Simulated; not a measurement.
# The valence band of ZnS as photoemission sees it, part 2 of 3

Aim: the valence spectrum of ZnS from He I to hard X-rays, and which orbitals make each feature.

DFT, PBE, plane-wave PAW, default files, scalar-relativistic (the session's first sound run).

So far. Step 2 (Self-consistent run, DOS and bands): At this level the gap is 2.16 eV on the path.

The database entry behind the starting cell has ideal inner coordinates that were not refined, so it need not match the best structure at ambient conditions.

### Step 3. With r²SCAN

This step: DFT, r2SCAN, plane-wave PAW, default files, scalar-relativistic.

The run is repeated with r²SCAN on the same cell, to see how much the levels hang on the functional.

File input.yaml:

```yaml
crystal:
  lattice:
    - [3.812, 0.0, 0.0]
    - [-1.906, 3.3012888392, 0.0]
    - [0.0, 0.0, 18.68999]
  atoms:
    - { symbol: Zn, position: [0.3333333333, 0.6666666667, 0.83333] }
    - { symbol: Zn, position: [0.6666666667, 0.3333333333, 0.33333] }
    - { symbol: Zn, position: [0.6666666667, 0.3333333333, 0.66667] }
    - { symbol: Zn, position: [0.3333333333, 0.6666666667, 0.16667] }
    - { symbol: Zn, position: [0.0, 0.0, 0.5] }
    - { symbol: Zn, position: [0.0, 0.0, 0.0] }
    - { symbol: S, position: [0.3333333333, 0.6666666667, 0.95833] }
    - { symbol: S, position: [0.6666666667, 0.3333333333, 0.45833] }
    - { symbol: S, position: [0.6666666667, 0.3333333333, 0.79167] }
    - { symbol: S, position: [0.3333333333, 0.6666666667, 0.29167] }
    - { symbol: S, position: [0.0, 0.0, 0.625] }
    - { symbol: S, position: [0.0, 0.0, 0.125] }
kpoints:
  mp_grid: { grid: [6, 6, 2] }
  band_path:
    path:
      - [[0.0, 0.0, 0.0], [0.5, 0.0, 0.0], [0.333333, 0.333333, 0.0], [0.0, 0.0, 0.0], [0.0, 0.0, 0.5], [0.5, 0.0, 0.5], [0.333333, 0.333333, 0.5], [0.0, 0.0, 0.5]]
      - [[0.5, 0.0, 0.5], [0.5, 0.0, 0.0]]
      - [[0.333333, 0.333333, 0.5], [0.333333, 0.333333, 0.0]]
    npoints: 10
scf:
  occupations: { method: fermi_dirac, width: 0.02 }
  n_extra_bands: 28
hamiltonian:
  xc: r2scan
  pseudopotentials: { kind: paw }
output:
  forces: true
  stress: true
  dos:
    projected: true
    de: 0.05
    e_range: [-30, 12]
    nscf_kmesh: { grid: [12, 12, 2] }
  fatbands: true
```

On the command line:

```console
$ dft run input.yaml --threads 4 --pin off --max-ram 8192MiB --backend cpu --events-out ev --progress --plain --runs-dir out
```

Numbers of over 12 decimals in the logs are rounded to 6 here.

The log of the run:

```text
[...]
Crystal: 12 atoms, lattice volume = 235.204 Å³
Basis set: ecut = 500 eV, 5895 PW (Γ), exchange–correlation on 120×120×576 points (64 copies of the dense FFT grid, shifted against one another)
Bands: 82, of which v1, the nominal top of the filled ones, is band 54 counted from 1 (53 counted from 0)
Symmetry: 12 space group operations
[...]
k-points: 14 of 72
[...]
SCF iter   1: F=—  HF=-25400.698838 eV  |F-HF|=—  |Δ(HF+E_count)|=         —  Δρ=1.55e-2  dr2=2.80e-1  dr2_τ=3.96e-2  ethr=1.77e-3  ⟨swp⟩=7.3  Hψ=5598  notcnv=0  defer=98
[...]
SCF iter   8: F=-25400.685730 eV  HF=-25400.685730 eV  |F-HF|=1.72e-8  |Δ(HF+E_count)|=   4.84e-7  Δρ=6.02e-6  dr2=6.57e-8  dr2_τ=1.31e-9  ethr=9.26e-11  ⟨swp⟩=11.3  Hψ=7075  notcnv=0
SCF 1 converged in 8 iterations: F = -25400.685730 eV  dr2 = 6.57e-8
[...]
NSCF: frozen V_eff on 93 k-points
[...]
SCF converged after 8 iterations
Free energy (F): -25400.685730 eV
[...]
Internal energy: -25400.685730 eV  (E = F + TS)
E sigma→0 (E₀):  -25400.685730 eV
Fermi energy:    6.969101 eV
[...]
--- Forces (eV/Å), atoms counted from 1 ---
  atom   1  Zn     0.00000000    -0.00000000     0.00273809
  atom   2  Zn    -0.00000000     0.00000000     0.00273809
  atom   3  Zn     0.00000000    -0.00000000     0.01314187
  atom   4  Zn     0.00000000     0.00000000     0.01314187
  atom   5  Zn     0.00000000     0.00000000    -0.00106565
  atom   6  Zn     0.00000000    -0.00000000    -0.00106565
  atom   7  S      0.00000000     0.00000000    -0.03174911
  atom   8  S      0.00000000    -0.00000000    -0.03174911
  atom   9  S     -0.00000000     0.00000000    -0.00604792
  atom  10  S      0.00000000    -0.00000000    -0.00604792
  atom  11  S     -0.00000000     0.00000000     0.02295485
  atom  12  S      0.00000000    -0.00000000     0.02295485
  max |Σ_I F_I| component: 5.57e-5 eV/Å
--- Stress (GPa, compression-positive) ---
       -0.117295       0.000000       0.000000
        0.000000      -0.117295       0.000000
        0.000000       0.000000      -0.090423
  P = ⅓ Tr σ = -0.1083 GPa (-1.083 kbar)
--- Band table (eV; the first three rows and the last of 14) ---
  k-point 0: bands = [... 50 lower, 5.3530, 5.5750, 5.5990, 5.5990, 8.3215, 9.3208, 9.3793, 9.4476, ... 24 higher]
  k-point 1: bands = [... 50 lower, 5.5294, 5.5294, 5.5294, 5.5294, 8.7723, 8.7723, 9.3758, 9.3758, ... 24 higher]
  k-point 2: bands = [... 50 lower, 5.0626, 5.0702, 5.3429, 5.3712, 9.4088, 10.0939, 10.2576, 10.3181, ... 24 higher]
  k-point 13: bands = [... 50 lower, 3.8504, 3.8504, 4.0001, 4.0001, 10.6411, 10.6411, 10.7749, 10.7749, ... 24 higher]
```

It took 2.2 min on 4 threads of Arm Neoverse V2, shared host; peak memory 1.9 GiB; 8.9 min of CPU time.

This step gave:

| Quantity | Value |
| --- | --- |
| free energy | -25400.6857 eV |
| Fermi energy | 6.969 eV |
| pressure | -0.1083 GPa |
| gap on the k-mesh | 2.723 eV |
| share of occupied states in no projected shell | 0.0101 of the occupied states in the window |
| gap on the path | 2.723 eV |
| least direct gap on the path | 2.723 eV |

Electronic bands along the path, in eV, zero at the valence-band maximum; v1 is the highest filled band, c1 the lowest empty one:

| point | v4 | v3 | v2 | v1 | c1 | c2 | c3 | c4 |
| --- | --- | --- | --- | --- | --- | --- | --- | --- |
| Γ | -0.25 | -0.02 | 0.00 | 0.00 | 2.72 | 3.72 | 3.78 | 3.85 |
| halfway | -0.80 | -0.80 | -0.52 | -0.46 | 4.12 | 4.41 | 4.78 | 4.78 |
| M | -1.30 | -1.30 | -1.12 | -0.90 | 3.85 | 3.94 | 4.01 | 4.30 |
| halfway | -1.64 | -1.48 | -1.34 | -1.29 | 4.37 | 4.75 | 4.82 | 4.97 |
| K | -1.95 | -1.59 | -1.53 | -1.53 | 4.82 | 4.82 | 4.83 | 5.80 |
| halfway | -1.19 | -1.14 | -0.91 | -0.56 | 4.79 | 4.88 | 4.89 | 5.53 |
| Γ | -0.25 | -0.02 | 0.00 | 0.00 | 2.72 | 3.72 | 3.78 | 3.85 |
| halfway | -0.15 | -0.15 | -0.02 | -0.02 | 2.86 | 3.53 | 3.74 | 3.82 |
| A | -0.07 | -0.07 | -0.07 | -0.07 | 3.17 | 3.17 | 3.78 | 3.78 |
| halfway | -0.70 | -0.70 | -0.55 | -0.55 | 4.31 | 4.31 | 4.65 | 4.65 |
| L | -1.24 | -1.24 | -1.01 | -1.01 | 3.77 | 3.77 | 4.26 | 4.26 |
| halfway | -1.71 | -1.71 | -1.25 | -1.25 | 4.43 | 4.43 | 5.10 | 5.10 |
| H | -1.75 | -1.75 | -1.60 | -1.60 | 5.04 | 5.04 | 5.18 | 5.18 |
| halfway | -1.21 | -1.21 | -0.65 | -0.65 | 4.81 | 4.81 | 5.17 | 5.17 |
| A | -0.07 | -0.07 | -0.07 | -0.07 | 3.17 | 3.17 | 3.78 | 3.78 |
| jump to L | -1.24 | -1.24 | -1.01 | -1.01 | 3.77 | 3.77 | 4.26 | 4.26 |
| halfway | -1.41 | -1.15 | -1.14 | -0.93 | 3.76 | 3.87 | 4.20 | 4.25 |
| M | -1.30 | -1.30 | -1.12 | -0.90 | 3.85 | 3.94 | 4.01 | 4.30 |
| jump to H | -1.75 | -1.75 | -1.60 | -1.60 | 5.04 | 5.04 | 5.18 | 5.18 |
| halfway | -1.88 | -1.63 | -1.56 | -1.56 | 4.90 | 4.90 | 4.92 | 5.54 |
| K | -1.95 | -1.59 | -1.53 | -1.53 | 4.82 | 4.82 | 4.83 | 5.80 |

Of the projections kept (Zn s, Zn d, S s, S p, not projected), the largest for each band there; the rest of the weight can lie on other orbitals:

| point | v4 | v3 | v2 | v1 | c1 | c2 | c3 | c4 |
| --- | --- | --- | --- | --- | --- | --- | --- | --- |
| Γ | S p 0.88 | S p 0.89 | S p 0.89 | S p 0.89 | Zn s 0.63 | Zn s 0.54 | Zn s 0.55 | Zn s 0.49 |
| M | S p 0.89 | S p 0.89 | S p 0.87 | S p 0.89 | not projected 0.63 | not projected 0.69 | not projected 0.53 | not projected 0.55 |
| K | S p 0.88 | S p 0.89 | S p 0.89 | S p 0.89 | not projected 0.73 | not projected 0.73 | not projected 0.69 | not projected 0.56 |
| Γ | S p 0.88 | S p 0.89 | S p 0.89 | S p 0.89 | Zn s 0.63 | Zn s 0.54 | Zn s 0.55 | Zn s 0.49 |
| A | S p 0.89 | S p 0.89 | S p 0.89 | S p 0.89 | Zn s 0.59 | Zn s 0.59 | Zn s 0.52 | Zn s 0.52 |
| L | S p 0.87 | S p 0.87 | S p 0.89 | S p 0.89 | not projected 0.63 | not projected 0.63 | not projected 0.51 | not projected 0.51 |

This run's widths, added to any smearing of the DOS itself: Gaussian 0.2 eV, Lorentzian 0.1 eV plus 0.03 an eV of depth. The intensity by binding energy, zero at the valence-band maximum; values in % of the maximum within 13 eV:

| binding energy (eV) | 21.2 eV | 150 eV | 1486.7 eV | 2150 eV | 5414.7 eV |
| --- | --- | --- | --- | --- | --- |
| -1.0 | 0.544 | 0.143 | 0.170 | 0.186 | 0.276 |
| -0.5 | 0.893 | 0.192 | 0.232 | 0.255 | 0.376 |
| 0.0 | 4.09 | 0.528 | 0.680 | 0.757 | 1.08 |
| 0.5 | 19.6 | 2.08 | 2.79 | 3.14 | 4.50 |
| 1.0 | 40.9 | 4.14 | 5.65 | 6.41 | 9.39 |
| 1.5 | 44.0 | 4.46 | 6.17 | 7.04 | 10.7 |
| 2.0 | 40.5 | 4.25 | 5.95 | 6.86 | 11.1 |
| 2.5 | 31.8 | 3.62 | 5.07 | 5.88 | 9.94 |
| 3.0 | 26.4 | 3.46 | 4.82 | 5.63 | 10.1 |
| 3.5 | 11.8 | 2.43 | 3.34 | 3.96 | 7.97 |
| 4.0 | 13.6 | 3.41 | 4.65 | 5.54 | 11.7 |
| 4.5 | 23.4 | 5.66 | 7.77 | 9.34 | 20.7 |
| 5.0 | 17.1 | 6.21 | 7.41 | 8.30 | 14.7 |
| 5.5 | 19.7 | 20.0 | 20.4 | 20.7 | 22.8 |
| 6.0 | 89.5 | 99.1 | 99.1 | 99.1 | 99.2 |
| 6.5 | 78.2 | 72.1 | 72.5 | 72.8 | 74.1 |
| 7.0 | 9.43 | 8.78 | 8.88 | 8.95 | 9.37 |
| 7.5 | 3.19 | 2.96 | 3.04 | 3.09 | 3.43 |
| 8.0 | 1.66 | 1.52 | 1.59 | 1.64 | 2.00 |
| 8.5 | 1.03 | 0.933 | 1.01 | 1.08 | 1.48 |
| 9.0 | 0.709 | 0.640 | 0.738 | 0.811 | 1.30 |
| 9.5 | 0.521 | 0.474 | 0.599 | 0.694 | 1.33 |
| 10.0 | 0.401 | 0.376 | 0.547 | 0.676 | 1.55 |
| 10.5 | 0.319 | 0.322 | 0.574 | 0.766 | 2.06 |
| 11.0 | 0.261 | 0.308 | 0.726 | 1.04 | 3.18 |
| 11.5 | - | 0.369 | 1.21 | 1.84 | 6.12 |
| 12.0 | - | 0.738 | 3.26 | 5.17 | 18.0 |
| 12.5 | - | 2.93 | 14.8 | 23.8 | 84.4 |
| 13.0 | - | 2.15 | 11.5 | 18.6 | 67.1 |
| 13.5 | - | 0.815 | 4.38 | 7.12 | 26.0 |
| 14.0 | - | 0.304 | 1.37 | 2.19 | 7.81 |
| 14.5 | - | 0.172 | 0.640 | 0.998 | 3.44 |
| 15.0 | - | 0.123 | 0.392 | 0.597 | 2.00 |

Maxima picked by a test of local sharpness, so broad peaks and shoulders can be missing; peaks within 0.45 eV of a curve's cut are left out. Valence peaks, by row:

| photon energy (eV) | binding energy (eV) | height (% of the maximum within 13 eV) | main shell | its share (%) |
| --- | --- | --- | --- | --- |
| 21.2 | 6.328 | 100 | Zn 3d | 76.27 |
| 21.2 | 4.678 | 26.05 | S 3p | 84.29 |
| 21.2 | 2.078 | 41.02 | S 3p | 95.64 |
| 21.2 | 1.228 | 45.89 | S 3p | 96.03 |
| 150 | 6.278 | 96 | Zn 3d | 98.6 |
| 150 | 6.028 | 100 | Zn 3d | 99.3 |
| 1487 | 12.68 | 16.81 | S 3s | 91.14 |
| 1487 | 6.278 | 96.37 | Zn 3d | 97.29 |
| 1487 | 6.028 | 100 | Zn 3d | 98.36 |
| 1487 | 4.678 | 8.582 | Zn 3d | 55.81 |
| 2150 | 12.68 | 27.1 | S 3s | 92.74 |
| 2150 | 6.278 | 96.55 | Zn 3d | 96.46 |
| 2150 | 6.028 | 100 | Zn 3d | 97.7 |
| 2150 | 4.678 | 10.29 | Zn 3d | 46.24 |
| 5415 | 12.68 | 96.46 | S 3s | 93.64 |
| 5415 | 6.278 | 97.28 | Zn 3d | 91.41 |
| 5415 | 6.028 | 100 | Zn 3d | 93.29 |
| 5415 | 4.678 | 22.75 | Zn 4s | 52.48 |
| 5415 | 2.878 | 10.42 | S 3p | 43.63 |
| 5415 | 2.128 | 11.31 | S 3p | 57.54 |

Spectra as before, but with a recipe of its own (widths, and in some runs the light), which changes peak heights and what is resolved: Gaussian 0.2 eV, Lorentzian 0.1 eV plus 0.03 times the binding energy, unpolarised light, analyser at 60°, Fermi edge at 300 K; some photon energies differ too.

Side by side:

| quantity | this run | base run | difference |
| --- | --- | --- | --- |
| gap on the path (eV) | 2.7225 | 2.1617 | 0.561 |
| least direct gap on the path (eV) | 2.7225 | 2.1617 | 0.561 |
| gap on the k-mesh (eV) | 2.7225 | 2.1617 | 0.561 |

The two runs differ clearly in the gap on the k-mesh: 2.72 eV against 2.16 eV.

At this level the gap is 2.72 eV on the path.

### Step 4. With LDA

This step: DFT, LDA, plane-wave PAW, default files, scalar-relativistic.

The run is repeated with LDA on the same cell, to see how much the levels hang on the functional.

input.yaml, as its differences from that of step 3:

```diff
@@ -30,3 +30,3 @@
 hamiltonian:
-  xc: r2scan
+  xc: lda
   pseudopotentials: { kind: paw }
```

The log of the run:

```text
[...]
Crystal: 12 atoms, lattice volume = 235.204 Å³
Basis set: ecut = 420 eV, 4611 PW (Γ)
Bands: 82, of which v1, the nominal top of the filled ones, is band 54 counted from 1 (53 counted from 0)
Symmetry: 12 space group operations
[...]
k-points: 14 of 72
[...]
SCF iter   1: F=—  HF=-24704.487046 eV  |F-HF|=—  |Δ(HF+E_count)|=         —  Δρ=7.14e-3  dr2=1.14e-1  ethr=1.77e-3  ⟨swp⟩=7.0  Hψ=5462  notcnv=0  defer=94
[...]
SCF iter   7: F=-24704.448087 eV  HF=-24704.448087 eV  |F-HF|=3.78e-8  |Δ(HF+E_count)|=   2.16e-7  Δρ=5.56e-6  dr2=7.86e-8  ethr=9.26e-11  ⟨swp⟩=10.6  Hψ=6719  notcnv=0
SCF 1 converged in 7 iterations: F = -24704.448087 eV  dr2 = 7.86e-8
[...]
SCF converged after 7 iterations
Free energy (F): -24704.448087 eV
[...]
Internal energy: -24704.448087 eV  (E = F + TS)
E sigma→0 (E₀):  -24704.448087 eV
Fermi energy:    6.560249 eV
[...]
--- Forces (eV/Å), atoms counted from 1 ---
  atom   1  Zn    -0.00000000    -0.00000000     0.00332204
  atom   2  Zn    -0.00000000     0.00000000     0.00332204
  atom   3  Zn     0.00000000    -0.00000000     0.01284517
  atom   4  Zn     0.00000000     0.00000000     0.01284517
  atom   5  Zn     0.00000000     0.00000000    -0.00625436
  atom   6  Zn     0.00000000    -0.00000000    -0.00625436
  atom   7  S      0.00000000     0.00000000    -0.02817024
  atom   8  S      0.00000000    -0.00000000    -0.02817024
  atom   9  S      0.00000000     0.00000000    -0.00795589
  atom  10  S     -0.00000000    -0.00000000    -0.00795589
  atom  11  S      0.00000000     0.00000000     0.02621485
  atom  12  S      0.00000000    -0.00000000     0.02621485
  max |Σ_I F_I| component: 3.13e-6 eV/Å
--- Stress (GPa, compression-positive) ---
       -4.105101       0.000000      -0.000000
        0.000000      -4.105101       0.000000
        0.000000       0.000000      -4.083962
  P = ⅓ Tr σ = -4.0981 GPa (-40.981 kbar)
--- Band table (eV; the first three rows and the last of 14) ---
  k-point 0: bands = [... 50 lower, 5.3518, 5.5722, 5.5969, 5.5969, 7.5059, 8.5929, 8.6402, 8.7154, ... 24 higher]
  k-point 1: bands = [... 50 lower, 5.5273, 5.5273, 5.5273, 5.5273, 8.0143, 8.0143, 8.6501, 8.6501, ... 24 higher]
  k-point 2: bands = [... 50 lower, 5.0629, 5.0701, 5.3387, 5.3707, 8.6669, 9.3714, 9.5309, 9.6264, ... 24 higher]
  k-point 13: bands = [... 50 lower, 3.8623, 3.8623, 4.0150, 4.0150, 10.0772, 10.0772, 10.1652, 10.1652, ... 24 higher]
```

Run time: 83 s. Hardware: 4 threads; peak memory 1.3 GiB; 5.5 min of CPU time.

This step gave:

| Property | Result |
| --- | --- |
| free energy | -24704.4481 eV |
| Fermi energy | 6.560 eV |
| pressure | -4.098 GPa |
| gap on the k-mesh | 1.909 eV |
| share of occupied states in no projected shell | 0.0113 of the occupied states in the window |
| gap on the path | 1.909 eV |
| least direct gap on the path | 1.909 eV |

The electronic bands at the labelled points (eV, zero at the valence-band maximum; v1 is the highest filled band, c1 the lowest empty one):

| point | v4 | v3 | v2 | v1 | c1 | c2 | c3 | c4 |
| --- | --- | --- | --- | --- | --- | --- | --- | --- |
| Γ | -0.24 | -0.03 | 0.00 | 0.00 | 1.91 | 3.00 | 3.04 | 3.12 |
| halfway | -0.80 | -0.79 | -0.52 | -0.45 | 3.39 | 3.73 | 4.13 | 4.13 |
| M | -1.29 | -1.28 | -1.12 | -0.89 | 3.22 | 3.35 | 3.39 | 3.66 |
| halfway | -1.64 | -1.47 | -1.34 | -1.28 | 3.81 | 4.14 | 4.16 | 4.30 |
| K | -1.94 | -1.57 | -1.51 | -1.51 | 4.22 | 4.22 | 4.23 | 5.18 |
| halfway | -1.18 | -1.14 | -0.91 | -0.55 | 4.11 | 4.14 | 4.21 | 4.90 |
| Γ | -0.24 | -0.03 | 0.00 | 0.00 | 1.91 | 3.00 | 3.04 | 3.12 |
| halfway | -0.15 | -0.15 | -0.02 | -0.02 | 2.07 | 2.79 | 3.02 | 3.10 |
| A | -0.07 | -0.07 | -0.07 | -0.07 | 2.42 | 2.42 | 3.05 | 3.05 |
| halfway | -0.70 | -0.70 | -0.55 | -0.55 | 3.59 | 3.59 | 4.02 | 4.02 |
| L | -1.24 | -1.24 | -1.00 | -1.00 | 3.14 | 3.14 | 3.65 | 3.65 |
| halfway | -1.71 | -1.71 | -1.23 | -1.23 | 3.82 | 3.82 | 4.48 | 4.48 |
| H | -1.74 | -1.74 | -1.58 | -1.58 | 4.48 | 4.48 | 4.57 | 4.57 |
| halfway | -1.21 | -1.21 | -0.65 | -0.65 | 4.09 | 4.09 | 4.52 | 4.52 |
| A | -0.07 | -0.07 | -0.07 | -0.07 | 2.42 | 2.42 | 3.05 | 3.05 |
| jump to L | -1.24 | -1.24 | -1.00 | -1.00 | 3.14 | 3.14 | 3.65 | 3.65 |
| halfway | -1.41 | -1.15 | -1.13 | -0.92 | 3.13 | 3.27 | 3.57 | 3.63 |
| M | -1.29 | -1.28 | -1.12 | -0.89 | 3.22 | 3.35 | 3.39 | 3.66 |
| jump to H | -1.74 | -1.74 | -1.58 | -1.58 | 4.48 | 4.48 | 4.57 | 4.57 |
| halfway | -1.87 | -1.61 | -1.54 | -1.54 | 4.31 | 4.31 | 4.32 | 4.92 |
| K | -1.94 | -1.57 | -1.51 | -1.51 | 4.22 | 4.22 | 4.23 | 5.18 |

Of the projections kept (Zn s, Zn d, S s, S p, not projected), the largest for each band there; the rest of the weight can lie on other orbitals:

| point | v4 | v3 | v2 | v1 | c1 | c2 | c3 | c4 |
| --- | --- | --- | --- | --- | --- | --- | --- | --- |
| Γ | S p 0.89 | S p 0.89 | S p 0.89 | S p 0.89 | Zn s 0.63 | Zn s 0.52 | Zn s 0.53 | Zn s 0.49 |
| M | S p 0.89 | S p 0.89 | S p 0.87 | S p 0.89 | not projected 0.40 | not projected 0.62 | not projected 0.69 | not projected 0.56 |
| K | S p 0.88 | S p 0.90 | S p 0.90 | S p 0.90 | not projected 0.69 | not projected 0.69 | not projected 0.66 | not projected 0.45 |
| Γ | S p 0.89 | S p 0.89 | S p 0.89 | S p 0.89 | Zn s 0.63 | Zn s 0.52 | Zn s 0.53 | Zn s 0.49 |
| A | S p 0.89 | S p 0.89 | S p 0.89 | S p 0.89 | Zn s 0.56 | Zn s 0.56 | Zn s 0.51 | Zn s 0.51 |
| L | S p 0.87 | S p 0.87 | S p 0.89 | S p 0.89 | not projected 0.57 | not projected 0.57 | not projected 0.51 | not projected 0.51 |

Maxima picked by a test of local sharpness, so broad peaks and shoulders can be missing; peaks within 0.45 eV of a curve's cut are left out. Valence peaks, by row:

| photon energy (eV) | binding energy (eV) | height (% of the maximum within 13 eV) | main shell | its share (%) |
| --- | --- | --- | --- | --- |
| 21.2 | 6.285 | 100 | Zn 3d | 63.5 |
| 21.2 | 4.635 | 40.61 | S 3p | 94.39 |
| 21.2 | 1.385 | 82.59 | S 3p | 98.26 |
| 150 | 12.14 | 4.842 | S 3s | 77.94 |
| 150 | 6.185 | 100 | Zn 3d | 98.68 |
| 400 | 12.14 | 5.892 | S 3s | 81.1 |
| 400 | 6.185 | 100 | Zn 3d | 98.85 |
| 1487 | 12.14 | 25.29 | S 3s | 92.56 |
| 1487 | 6.185 | 100 | Zn 3d | 97.61 |
| 1487 | 4.635 | 7.011 | Zn 3d | 40.67 |
| 5415 | 12.14 | 100 | S 3s | 93.85 |
| 5415 | 6.185 | 55.78 | Zn 3d | 89 |
| 5415 | 4.635 | 16.32 | Zn 4s | 64.8 |

Spectra as before, but with a recipe of its own (widths, and in some runs the light), which changes peak heights and what is resolved: Gaussian 0.6 eV, Lorentzian 0.1 eV plus 0 times the binding energy, linear light, analyser at 0°, Fermi edge at 77 K; some photon energies differ too.

The two runs compared:

| quantity | this run | base run | difference |
| --- | --- | --- | --- |
| gap on the path (eV) | 1.909 | 2.1617 | -0.253 |
| least direct gap on the path (eV) | 1.909 | 2.1617 | -0.253 |
| gap on the k-mesh (eV) | 1.9090 | 2.1617 | -0.253 |

One result that differs is the gap on the path, 1.91 eV against 2.16 eV.

At this level the gap is 1.91 eV on the path.

[end of part 2 of 3]

[Logs are printed without paths, hosts, clocks, repeated set-up lines and the standing remarks that a program may print on its own settings, such as how far it seeks lower states.]

[Hosts, paths, dates, database ids (printed as entryN), source tags and the programs' standing remarks are cut or masked in the printed files.]

[Maps of the electrostatic potential energy from the program leave out the sawtooth potential of an applied field or a dipole correction, so their vacuum need not be flat; work functions include it.]

[Peak lists hold at most the 14 tallest peaks of each spectrum; further lines can be left out.]
